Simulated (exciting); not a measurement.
# BeSe: the Be K edge from the Bethe–Salpeter equation

How far do the exchange and direct terms reshape the Be K edge of BeSe?

Calculated with exciting sodium; X-ray absorption, core-level Bethe-Salpeter equation, exchange and statically screened direct term, Tamm-Dancoff, all-electron LAPW+lo LDA.

The database entry behind the starting cell differs from later determinations by our own check (about 1.3 % short), so it need not match the best structure at ambient conditions.

### Step 1. The starting structure

It takes space group F-43m (No. 216, cubic). Conventional cell: a = 5.070 Å, b = 5.070 Å, c = 5.070 Å, α = 90.00°, β = 90.00°, γ = 90.00°. Se has 4 Be at 2.20 Å nearest. Nearest to Be lie 4 Se at 2.20 Å. Farther neighbours and most contacts between anions are not listed.

Structure file:

```xyz
2
Lattice="0.0000 2.5350 2.5350 2.5350 0.0000 2.5350 2.5350 2.5350 0.0000" Properties=species:S:1:pos:R:3 pbc="T T T"
Se    3.8025    3.8025    3.8025
Be    0.0000    0.0000    0.0000
```

Differences between curves are given as r.m.s. difference over r.m.s. height.

### Step 2. The self-consistent potential

The species files are the program's own, with muffin-tin radii set in the input.

input.xml

```
<input>
  <title>BeSe</title>
  <structure speciespath="." autormt="false" epslat="1.0e-5">
    <crystal>
      <basevect>0.0000000000 4.7904557250 4.7904557250</basevect>
      <basevect>4.7904557250 0.0000000000 4.7904557250</basevect>
      <basevect>4.7904557250 4.7904557250 0.0000000000</basevect>
    </crystal>
    <species speciesfile="Se.xml" rmt="2.240">
      <atom coord="0.7500000000 0.7500000000 0.7500000000"/>
    </species>
    <species speciesfile="Be.xml" rmt="1.784">
      <atom coord="0.0000000000 0.0000000000 0.0000000000"/>
    </species>
  </structure>
  <groundstate do="fromscratch" xctype="LDA_PW" ngridk="5 5 5" rgkmax="7" gmaxvr="14" nempty="8" swidth="0.001" maxscl="100" epsengy="1e-5"/>
</input>
```

On the command line:

```console
$ OMP_NUM_THREADS=1 mpirun -n 2 exciting
```

Numbers of over 12 decimals in the logs are rounded to 6 here.

What it wrote:

```text
EXCITING SODIUM started
********************************************************************************
* Ground-state run starting from atomic densities                              *
********************************************************************************
+ Starting initialization                                                      +
[... lattice and species ...]
 Spin treatment                             :    spin-unpolarised
 Number of Bravais lattice symmetries       :      48
[...]
valence-band maximum at    1      0.0000  0.0000  0.0000
     conduction-band minimum at   10      0.4000  0.4000  0.0000
+ Self-consistent loop stopped                                                 +
 STATE.OUT is written
********************************************************************************
* Groundstate module stopped                                                   *
********************************************************************************
 Total time spent (seconds)                 :        48.77
| EXCITING SODIUM stopped                                                      =
[key lines of the parts left out:]
Total energy                               :     -2441.75926830
Fermi energy                               :         0.21185172
```

The job ended after 53 s (2 MPI ranks of Intel Xeon at 2.50GHz (Skylake/Cascade Lake), shared host).

The mesh shows a gap of 2.65 eV. Core levels (Dirac, from the valence top):

| atom | level | energy (eV) |
| --- | --- | --- |
| Se | 2s1/2 | -1597.5 |
| Se | 2p1/2 | -1433.8 |
| Se | 2p3/2 | -1392.2 |
| Se | 3s1/2 | -206.1 |
| Se | 3p1/2 | -150.1 |
| Se | 3p3/2 | -144.2 |
| Be | 1s1/2 | -98.2 |

### Step 3. A richer basis for the empty states

Each species file gets more local orbitals, built from u and its energy derivative at 0.15 Ha and u at 0.9 Ha.

input.xml is that of step 2.

SPECIES.xml, added lines

```
<lo l="L">  <!-- L = 0, 1, 2 -->
  <wf matchingOrder="0" trialEnergy="0.1500" searchE="false"/>
  <wf matchingOrder="1" trialEnergy="0.1500" searchE="false"/>
  <wf matchingOrder="0" trialEnergy="0.9000" searchE="false"/>
</lo>
```

On the command line:

```console
$ OMP_NUM_THREADS=1 mpirun -n 2 exciting
```

What it wrote:

```text
EXCITING SODIUM started
********************************************************************************
* Ground-state run starting from atomic densities                              *
********************************************************************************
+ Starting initialization                                                      +
[... lattice and species ...]
 Spin treatment                             :    spin-unpolarised
 Number of Bravais lattice symmetries       :      48
[...]
valence-band maximum at    1      0.0000  0.0000  0.0000
     conduction-band minimum at   10      0.4000  0.4000  0.0000
+ Self-consistent loop stopped                                                 +
 STATE.OUT is written
********************************************************************************
* Groundstate module stopped                                                   *
********************************************************************************
 Total time spent (seconds)                 :        38.17
| EXCITING SODIUM stopped                                                      =
[key lines of the parts left out:]
Total energy                               :     -2441.75949936
Fermi energy                               :         0.21202175
```

It took 42 s on 2 MPI ranks.

Against the first ground state the total energy moves by -3 meV an atom and the gap by -0.01 eV.

### Step 4. Screening, kernels and BSE for Be atom 2

The absorber has 4 Se at 2.20 Å (tetrahedral, site symmetry -43m).

Edit input.xml of step 3 so:

```diff
@@ -15,3 +15,20 @@
   </structure>
-  <groundstate do="fromscratch" xctype="LDA_PW" ngridk="5 5 5" rgkmax="7" gmaxvr="14" nempty="8" swidth="0.001" maxscl="100" epsengy="1e-5"/>
+  <groundstate do="skip" xctype="LDA_PW" ngridk="5 5 5" rgkmax="7" gmaxvr="14" nempty="8" swidth="0.001" maxscl="100" epsengy="1e-5"/>
+  <xs xstype="BSE" ngridk="5 5 5" ngridq="5 5 5" vkloff="0.097 0.273 0.493" rgkmax="7" nempty="18" gqmax="3" lmaxapwwf="5" lmaxemat="2" broad="0.01654" tevout="true">
+    <energywindow intv="3.263 4.880" points="440"/>
+    <screening screentype="full" nempty="34"/>
+    <BSE xas="true" xasspecies="2" xasatom="1" xasedge="K" bsetype="singlet" nstlxas="1 14"/>
+    <qpointset>
+      <qpoint>0 0 0</qpoint>
+    </qpointset>
+    <plan>
+      <doonly task="xsgeneigvec"/>
+      <doonly task="writepmatxs"/>
+      <doonly task="scrgeneigvec"/>
+      <doonly task="scrwritepmat"/>
+      <doonly task="screen"/>
+      <doonly task="scrcoulint"/>
+      <doonly task="exccoulint"/>
+    </plan>
+  </xs>
 </input>
```

input.xml for the last start (plan only)

```
  <plan>
    <doonly task="bse"/>
  </plan>
```

On the command line:

```console
$ OMP_NUM_THREADS=1 mpirun -n 2 exciting
$ OMP_NUM_THREADS=2 exciting
```

What it wrote:

```text
| EXCITING SODIUM started for task xsgeneigvec ( 301)                          =
One-shot GS runs for BSE calculations
One-shot GS runs for k+qmt/2 grids
Info(xsgeneigvec): Generating eigenvectors for Q-point      1
Info(xsgeneigvec): Generation of eigenvectors finished
| EXCITING SODIUM started for task writepmatxs ( 320)                          =
Info(writepmatxs): Momentum matrix elements finished
| EXCITING SODIUM started for task scrgeneigvec ( 401)                         =
One-shot GS runs for BSE calculations
One-shot GS runs for k+qmt/2 grids
[...]
Info(setup_bse_block): Setting up RR part of hamiltonian
Info(setup_bse_block): Singlet spin state
Info(bse): Diagonalizing RR Hamiltonian (TDA)
Info(bse): Invoking Lapack routine ZHEEVR
      3500 eigen solutions found in the interval:
         i1=       1 i2=    3500
Info(bse): Writing excition energies and oscillator strengths to text file.
Info(makespectrum_dist): Making spectrum using formula for coupling with time reversed AR basis.
Info(makespectrum_dist): Using formalism for vanishing momentum transfer.
Info(writederived): Writing quantities derived from the macroscopic dielectric function.
Info(bselauncher): Spectrum finished for iqmt=  1
Info(bselauncher): All done for BSE type singlet
```

Elapsed: 38 min, on 2 MPI ranks.

Wall time by task: xsgeneigvec 18 s, writepmatxs 43 s, scrgeneigvec 15 s, scrwritepmat 9.5 s, screen 6.6 min, scrcoulint 18 min, exccoulint 10 min, bse 83 s.

The Be K spectrum of Be atom 2 (energy from the Kohn–Sham onset, core level to the lowest empty state found on the meshes used, 100.65 eV; the shifted mesh sets it, since it comes nearer the band minimum than the ground-state mesh; Im ε scaled to the maximum of the singlet run; cut below the end of the band set):

| E (eV) | Im ε |
| --- | --- |
| -4.0 | 0.02 |
| -3.5 | 0.03 |
| -3.0 | 0.04 |
| -2.5 | 0.05 |
| -2.0 | 0.08 |
| -1.5 | 0.13 |
| -1.0 | 0.27 |
| -0.5 | 0.66 |
| 0.0 | 1.00 |
| 0.5 | 0.94 |
| 1.0 | 0.71 |
| 1.5 | 0.50 |
| 2.0 | 0.39 |
| 2.5 | 0.34 |
| 3.0 | 0.31 |
| 3.5 | 0.29 |
| 4.0 | 0.27 |
| 4.5 | 0.26 |
| 5.0 | 0.27 |
| 5.5 | 0.25 |
| 6.0 | 0.24 |
| 6.5 | 0.21 |
| 7.0 | 0.18 |
| 7.5 | 0.19 |
| 8.0 | 0.20 |
| 8.5 | 0.22 |
| 9.0 | 0.24 |
| 9.5 | 0.24 |
| 10.0 | 0.24 |
| 10.5 | 0.24 |
| 11.0 | 0.23 |
| 11.5 | 0.19 |
| 12.0 | 0.15 |
| 12.5 | 0.14 |
| 13.0 | 0.11 |
| 13.5 | 0.08 |
| 14.0 | 0.07 |
| 14.5 | 0.07 |
| 15.0 | 0.07 |
| 15.5 | 0.07 |
| 16.0 | 0.08 |
| 16.5 | 0.08 |
| 17.0 | 0.08 |
| 17.5 | 0.09 |
| 18.0 | 0.10 |
| 18.5 | 0.10 |

Maxima (height): 0.0 eV (1.00) and 9.8 eV (0.24).

The Hamiltonian has 3500 rows. The lowest groups of eigenvalues and the brightest ones, on the scale above. Core spinors bring spin-forbidden partners, so dark means forbidden by spin or by symmetry, and the shifted mesh splits states that symmetry would keep together:

| energy (eV) | states within 10 meV | relative strength |
| --- | --- | --- |
| -0.586 | 1 | dark |
| -0.467 | 1 | 0.46 |
| -0.443 | 1 | dark |
| -0.413 | 1 | dark |
| -0.249 | 1 | 0.89 |
| -0.200 | 1 | 1.00 |
| 0.013 | 1 | 0.91 |
| 0.452 | 1 | 0.38 |
| 0.475 | 1 | 0.66 |
| 0.499 | 1 | 0.27 |

### Step 5. Independent particles

Edit input.xml of step 4 so:

```diff
@@ -19,3 +19,3 @@
     <screening screentype="full" nempty="34"/>
-    <BSE xas="true" xasspecies="2" xasatom="1" xasedge="K" bsetype="singlet" nstlxas="1 14"/>
+    <BSE xas="true" xasspecies="2" xasatom="1" xasedge="K" bsetype="IP" nstlxas="1 14"/>
     <qpointset>
@@ -24,9 +24,3 @@
     <plan>
-      <doonly task="xsgeneigvec"/>
-      <doonly task="writepmatxs"/>
-      <doonly task="scrgeneigvec"/>
-      <doonly task="scrwritepmat"/>
-      <doonly task="screen"/>
-      <doonly task="scrcoulint"/>
-      <doonly task="exccoulint"/>
+      <doonly task="bse"/>
     </plan>
```

On the command line:

```console
$ OMP_NUM_THREADS=2 exciting
```

What it wrote:

```text
| EXCITING SODIUM started for task bse ( 445)                                  =
Info(bselauncher): Init time:    0.820274
Info(bselauncher): Setting up and diagonalizing BSE Hamiltonian.
Info(bselauncher): Using momentum transfer vectors from list :   1 to  1
Info(bselauncher): Distributing qmt-points over   1 processes.
Info(bselauncher): BSE type: IP
Info(bselauncher): Momentum transfer list index: iqmt=  1
Info(bselauncher): Momentum transfer: vqmtl=   0.000   0.000   0.000
Info(bse): Inspecting occupations...
Info(setranges_modxs): Number of non-reduced k-points:      125
[...]
highest unoccupied state:  23
  Opening gap with a scissor of:      0.000/H      0.000/eV
Info(select_transitions): Number of participating transitions:    3500
Info(bse): Selecting transitions...
Info(bse):bsegap (eV):   100.649860
Info(bse): IP requested, nothing much to do
Info(bse): Writing excition energies and oscillator strengths to text file.
Info(makespectrum_dist): Making spectrum using formula for coupling with time reversed AR basis.
Info(makespectrum_dist): Using formalism for vanishing momentum transfer.
Info(writederived): Writing quantities derived from the macroscopic dielectric function.
Info(bselauncher): Spectrum finished for iqmt=  1
Info(bselauncher): All done for BSE type IP
```

The job ended after 3 s (2 threads).

Maxima (height): 3.5 eV (0.37), 5.8 eV (0.32), 6.9 eV (0.32), 12.1 eV (0.40) and 13.1 eV (0.41). Against the singlet run the r.m.s. difference is 82 %. The highest maximum lies at 13.1 eV (0.41), against 0.0 eV (1.00).

### Step 6. Exchange alone

Edit input.xml of step 5 so:

```diff
@@ -19,3 +19,3 @@
     <screening screentype="full" nempty="34"/>
-    <BSE xas="true" xasspecies="2" xasatom="1" xasedge="K" bsetype="IP" nstlxas="1 14"/>
+    <BSE xas="true" xasspecies="2" xasatom="1" xasedge="K" bsetype="RPA" nstlxas="1 14"/>
     <qpointset>
```

On the command line:

```console
$ OMP_NUM_THREADS=2 exciting
```

What it wrote:

```text
| EXCITING SODIUM started for task bse ( 445)                                  =
Info(bselauncher): Init time:    0.978310
Info(bselauncher): Setting up and diagonalizing BSE Hamiltonian.
Info(bselauncher): Using momentum transfer vectors from list :   1 to  1
Info(bselauncher): Distributing qmt-points over   1 processes.
Info(bselauncher): BSE type: RPA
Info(bselauncher): Momentum transfer list index: iqmt=  1
Info(bselauncher): Momentum transfer: vqmtl=   0.000   0.000   0.000
Info(bse): Inspecting occupations...
Info(setranges_modxs): Number of non-reduced k-points:      125
[...]
Info(setup_bse_block): Setting up RR part of hamiltonian
Info(setup_bse_block): Using RPA approximation
Info(bse): Diagonalizing RR Hamiltonian (TDA)
Info(bse): Invoking Lapack routine ZHEEVR
      3500 eigen solutions found in the interval:
         i1=       1 i2=    3500
Info(bse): Writing excition energies and oscillator strengths to text file.
Info(makespectrum_dist): Making spectrum using formula for coupling with time reversed AR basis.
Info(makespectrum_dist): Using formalism for vanishing momentum transfer.
Info(writederived): Writing quantities derived from the macroscopic dielectric function.
Info(bselauncher): Spectrum finished for iqmt=  1
Info(bselauncher): All done for BSE type RPA
```

Wall time 82 s (2 threads).

Maxima (height): 3.7 eV (0.31), 5.9 eV (0.29), 7.0 eV (0.30) and 13.4 eV (0.47). The spectrum differs from the independent-particle run by 14 % r.m.s. The highest maximum lies at 13.4 eV (0.47), against 13.1 eV (0.41).

### Step 7. From independent particles to the full kernel

| level | curve passes 0.15 (eV) | highest maximum (eV) | its height |
| --- | --- | --- | --- |
| IP | 1.4 | 13.1 | 0.41 |
| RPA | 1.7 | 13.4 | 0.47 |
| singlet | -1.4 | 0.0 | 1.00 |

| E (eV) | IP | RPA | singlet |
| --- | --- | --- | --- |
| -4.0 | 0.01 | 0.01 | 0.02 |
| -3.0 | 0.01 | 0.01 | 0.04 |
| -2.0 | 0.01 | 0.01 | 0.08 |
| -1.0 | 0.02 | 0.02 | 0.27 |
| 0.0 | 0.04 | 0.03 | 1.00 |
| 1.0 | 0.11 | 0.08 | 0.71 |
| 2.0 | 0.25 | 0.18 | 0.39 |
| 3.0 | 0.33 | 0.26 | 0.31 |
| 4.0 | 0.35 | 0.30 | 0.27 |
| 5.0 | 0.30 | 0.27 | 0.27 |
| 6.0 | 0.31 | 0.29 | 0.24 |
| 7.0 | 0.32 | 0.30 | 0.18 |
| 8.0 | 0.25 | 0.24 | 0.20 |
| 9.0 | 0.23 | 0.22 | 0.24 |
| 10.0 | 0.25 | 0.23 | 0.24 |
| 11.0 | 0.29 | 0.26 | 0.23 |
| 12.0 | 0.40 | 0.37 | 0.15 |
| 13.0 | 0.41 | 0.43 | 0.11 |
| 14.0 | 0.25 | 0.34 | 0.07 |
| 15.0 | 0.16 | 0.20 | 0.07 |
| 16.0 | 0.14 | 0.16 | 0.08 |
| 17.0 | 0.13 | 0.14 | 0.08 |
| 18.0 | 0.15 | 0.16 | 0.10 |

### Step 8. Outcome

```json
{
  "absorber and edge": "Be K, atom 2",
  "surroundings": "4 Se at 2.20 Å (tetrahedral, site symmetry -43m)",
  "first bright state": "-0.47 eV from the Kohn–Sham onset, on this mesh",
  "highest maximum": "0.0 eV",
  "cost of the BSE run": "38 min on 2 MPI ranks of Intel Xeon at 2.50GHz (Skylake/Cascade Lake), shared host; the last task ran on as many threads"
}
```

Is a core exciton bound? Undecided on this mesh: the first bright state (over 5 % of the brightest) lies at -0.47 eV from the Kohn–Sham onset; weaker or dark states reach down to -0.59 eV. Exchange alone changes the independent-particle spectrum by 14 % r.m.s. A mesh of 125 points doesn't converge binding energies. Exchange and the short-range direct term aren't converged in the kernel cutoff. The zero comes from the shifted mesh, which comes near the band minimum without meeting it. The Kohn–Sham onset, 101 eV, is no photon energy (tabulated edge of the element: 111.5 eV): the scale needs a rigid shift. Bands and screening come from semilocal DFT, whose small gap overscreens. Vibrations and energy-dependent lifetimes are left out. The structure is a published determination, not relaxed.

[Banner, clock and machine lines of the logs are left out without a mark of their own.]

[Logs are printed without paths, hosts, clocks, repeated set-up lines and the standing remarks that a program may print on its own settings, such as how far it seeks lower states.]

[Hosts, paths, dates, database ids (printed as entryN), source tags and the programs' standing remarks are cut or masked in the printed files.]
